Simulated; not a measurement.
# Cs2CeCl6 (P-3m1): V_Cs, q = 0, part 3 of 3

Wanted: the geometry of V_Cs at charge 0 in Cs2CeCl6 (P-3m1), and the states that it brings. We take a cell of 54 host atoms with 1 Cs taken out.

Plane-wave PAW DFT, PBEsol+U (5 eV) and PBE0; relaxation and single points of a defect supercell.

So far: The structure; Geometry, PBEsol+U (5 eV); Levels and charges at this geometry.

In doubt: the hybrid run may have settled on a false gap or state, so the values of those runs are not to be relied on; a hybrid run on one k-point, which bears on gaps, levels and energies; where a d or f shell is part filled, a hybrid can land on a higher state, so the values of those runs are not to be relied on; a part-filled 4f shell, where there is one, can sit in one of many states, so energies may not be the lowest and differences between runs may mislead; derivatives with an open 4f shell can jump between states, which bears on forces and vibrations.

**4. Levels and charges at this geometry, PBE0**

Level of this step: plane-wave PAW DFT, PBE0; single point of a supercell; PAW set soft_1.

Exact exchange opens the gap and lessens the self-interaction that spreads bound carriers; this run is a single point, since a relaxation would cost many times more. This run also reports how far each state near the gap is spread, and the spin density at the nuclei.

The sampling is now the zone centre alone.

File q0_M1.hyb/input.yaml:

```yaml
crystal:
  checkpoint: "../q0_M1.relax.run"
  host: checkpoint
basis:
  ecutwfc: 420
  xc_grid: 2
hamiltonian:
  xc: pbe0
  pseudopotentials: { kind: paw, paw: { folder: soft_1 } }
kpoints:
  mp_grid: { grid: [1, 1, 1] }
magnetization:
  spin_polarized: true
  initial_magnetization: 1
  spin_locking: { lock_magnetization: hard }
scf:
  occupations: { method: fermi_dirac, width: 0.01 }
  max_iter: 100
output:
  forces: true
  charged_corrections:
    epsilon: [3.27, 3.27, 3.08]
    static_epsilon: [9.02, 9.02, 7.33]
    defect_position: [0.666667, 0.666667, 0.367967]
  eigenvalues: true
  eigenstates: { localisation: true }
  populations: true
  efg: {}
  write_density: true
  write_potential: true
  volumetric_format: npy
checkpoint:
  write: "../q0_M1.hyb.run"
  compress: false
  write_wavefunctions: false
  write_every: 100000
```

Run with:

```sh
dft run input.yaml --threads 4 --pin off --max-ram 17899MiB --backend cpu --events-out ev --progress --plain --runs-dir out
```

Numbers of over 12 decimals in the logs are rounded to 6 here.

Output:

```text
[...]
Ce: projections on atomic orbitals take those of the free atom [Kr 4d10] 4f1 5s2 5p6 5d1 6s2, of charge +0.00 (hamiltonian.pseudopotentials.projection_atoms); the dataset's partial waves leave at most 1.3e-5 of an orbital's norm unspanned inside its sphere
[...]
Crystal: 53 atoms, lattice volume = 1724.988 Å³
Basis set: ecut = 420 eV, 33845 PW (Γ), exchange–correlation on 180×180×162 points (8 copies of the dense FFT grid, shifted against one another)
Bands: 265, of which v1, the nominal top of the filled ones, is band 212 counted from 1 (211 counted from 0)
Symmetry: 1 space group operations
[...]
k-points: 1
[...]
Starting moments: Σ|m| = 1 μB on 53 of 53 sites
[...]
atom  50  Cl V_zz =    -4.674472   η = 0.5199   by run symmetry: allowed
[...]
atom  52  Cl V_zz =    -4.682733   η = 0.5166   by run symmetry: allowed
[...]
--- Band table (eV) ---
[...]
--- Löwdin populations: 53 sites ---
  site symbol       q [e]    m [muB]
     0     Cs      8.2046    -0.0006
     1     Cs      8.2046    -0.0006
  [... 8 atoms left out ...]
    10     Cl      7.3190     0.0498
    11     Cl      7.3193     0.0494
  [... 3 atoms left out ...]
    15     Cl      7.3189     0.0500
    16     Cl      7.3184     0.0506
  [... 2 atoms left out ...]
    19     Cl      7.3154     0.0200
  [... 2 atoms left out ...]
    22     Cl      7.3155     0.0200
  [... 1 atom left out ...]
    24     Cl      7.3155     0.0201
  [... 21 atoms left out ...]
    46     Cl      7.3162     0.0335
  [... 2 atoms left out ...]
    49     Cl      7.3162     0.0334
  [... 1 atom left out ...]
    51     Cl      7.3163     0.0336
  [... 1 atom left out ...]
  spilling = 0.002738 (of n_electrons = 423.000000)
[key lines of the parts left out:]
Magnetization: 1.0000 μB (212.0000 up, 211.0000 down)
Free energy (F): -140891.269000 eV
Fermi energy:    1.161023 (↑ 2.790661, ↓ 1.159806) eV
```

It took 14 min on 4 threads of Arm Neoverse V2, shared host; peak memory 4.9 GiB.

Under PBE0 at the zone centre alone the largest force component on this structure is 0.14 eV/Å, so it isn't at rest in these settings.

Under PBE0 at the zone centre alone, the highest filled state is spin down, spread over 26 of 53 atoms, and the lowest empty one, 0.82 eV above it, is spin down, spread over 31 of 53 atoms.

The largest moments in the atoms' spheres: Cl10 0.04, Cl17 0.04, Cl13 0.04, Cl16 0.04, Cl11 0.04, Cl12 0.04 μB.

Contact couplings A = (2/3) μ0 ge μB gN μN ρs / (2S h), for each element's most abundant magnetic isotope:

| atom | isotope | distance from the centre (Å) | contact spin density (e/Å³) | A (MHz) |
| --- | --- | --- | --- | --- |
| Cs4 | 133Cs | 7.43 | -0.0522 | -4.6 |
| Cs5 | 133Cs | 7.42 | -0.0520 | -4.5 |
| Cs29 | 133Cs | 5.30 | -0.0427 | -3.7 |
| Cs28 | 133Cs | 5.30 | -0.0426 | -3.7 |
| Cs27 | 133Cs | 5.30 | -0.0426 | -3.7 |

Spin density in the ac plane at fractional y = 0.667, through the centre, with atoms of Cs and Ce and Cl within 0.45 Å of it.

Ten even steps from '0' (-1.45 × 1e-2 e/Å³) to '9' (0.27 × 1e-2 e/Å³), each cell a mean:
```
888888888876678888888888888888888888
888888888888888888888888888888888888
888888988888888888888888888888888888
888888888888888888888888888888888888
888888888888888888888888888888888888
888888888888888888888888888888888888
888888888888888888888888888888888888
888888888888888888888888888888888888
888888888888888889988888888888888888
888888888888888888888888888888888888
888888888777777888888888888888888888
888888888761037888888888888888888888
888888888763247888888888888888888888
888888888888777788888888888888888888
888889998888888888888888888888888888
888888888888888888888888888888888888
888888888888888888888888888888888888
888888888888888888888888888888888888
888888888888888888888888888888888888
888888888888888888888888888888888888
888888888888888888888888888888888888
888888888888888888888888888888888888
888888888887778888888888888888888888
888888888875467888888888888888888888
```
Columns run along a (12.9 Å), rows up along c (12.0 Å). Atoms in or near the plane, at fractional coordinates: Cs at (0.99, 0.14), Ce at (0.33, 0.00), Cl at (0.16, 0.38), Cl at (0.50, 0.12), Cs at (0.00, 0.63), Cs at (0.67, 0.87), Ce at (0.34, 0.50), Cl at (0.16, 0.88), Cl at (0.50, 0.63).

**5. What came out**

* charge: 0
* total moment: 1.00 μB, locked in the input
* energy gained in the first finished relaxation of this state as set up: 0.34 eV, from the randomly displaced start
* largest displacement from the ideal sites (PBEsol+U (5 eV)): 0.11 Å
* atoms nearest to the centre (PBEsol+U (5 eV)): Cl 3.70, Cl 3.70, Cl 3.71, Cl 3.78, Cl 3.78, Cl 3.79, Cl 3.82, Cl 3.82, Cl 3.82, Cl 3.82, Cl 3.82, Cl 3.83 Å
* states at the filling edge (PBEsol+U (5 eV), 2×2×2 shifted mesh): filled in part
* largest moment in an atom's sphere (PBEsol+U (5 eV), 2×2×2 shifted mesh): 0.04 μB on Cl47, 3.8 Å from the centre; 2 others come within a tenth of that
* highest filled state at the first k-point (PBE0, zone centre alone): spin down, spread over 26 of 53 atoms
* lowest empty state at the first k-point (PBE0, zone centre alone): 0.82 eV above it, spin down, spread over 31 of 53 atoms
* largest moment in an atom's sphere (PBE0, zone centre alone): 0.04 μB on Cl10, 3.8 Å from the centre; 7 or more others come within a tenth of that

**Reading.** At charge 0 the cell relaxes by 0.34 eV from its start (a figure that depends in part on that start) in its first finished relaxation; after the last one (PBEsol+U (5 eV)) atoms stand up to 0.11 Å from the ideal sites; at the first k-point (PBE0, zone centre alone) the highest filled state is spread over 26 of 53 atoms and the lowest empty one lies 0.82 eV above it. The energy fell by 0.345 eV from the randomly displaced start; against the sites as typed, Cl12 ends farthest off, by 0.11 Å, once the mean shift is taken out. Under PBEsol+U (5 eV) at a 2×2×2 shifted mesh, some levels at the filling edge are filled in part, under a smearing of 0.01 eV. Under PBEsol+U (5 eV) the spin or a carrier reads as spread out; as far as it is, those hyperfine couplings shrink as the cell grows and aren't those of a centre alone. Under PBE0 the spin or a carrier reads as spread out; as far as it is, those hyperfine couplings shrink as the cell grows and aren't those of a centre alone. Keep in mind (PBEsol+U (5 eV) results): gap and trapping depend on the U chosen (Ce f 5.0 eV); spin–orbit coupling, which can matter with heavy atoms, is left out.

[Logs are printed without paths, hosts, clocks, repeated set-up lines and the standing remarks that a program may print on its own settings, such as how far it seeks lower states.]

[Hosts, paths, dates, database ids (printed as entryN), source tags and the programs' standing remarks are cut or masked in the printed files.]

[A defect's name tells the site on which it was built; relaxed atoms can leave that site.]

[For some hosts the program warned that the k-mesh of the response run may be too coarse for force constants and the static dielectric constant; such warnings are not shown here.]
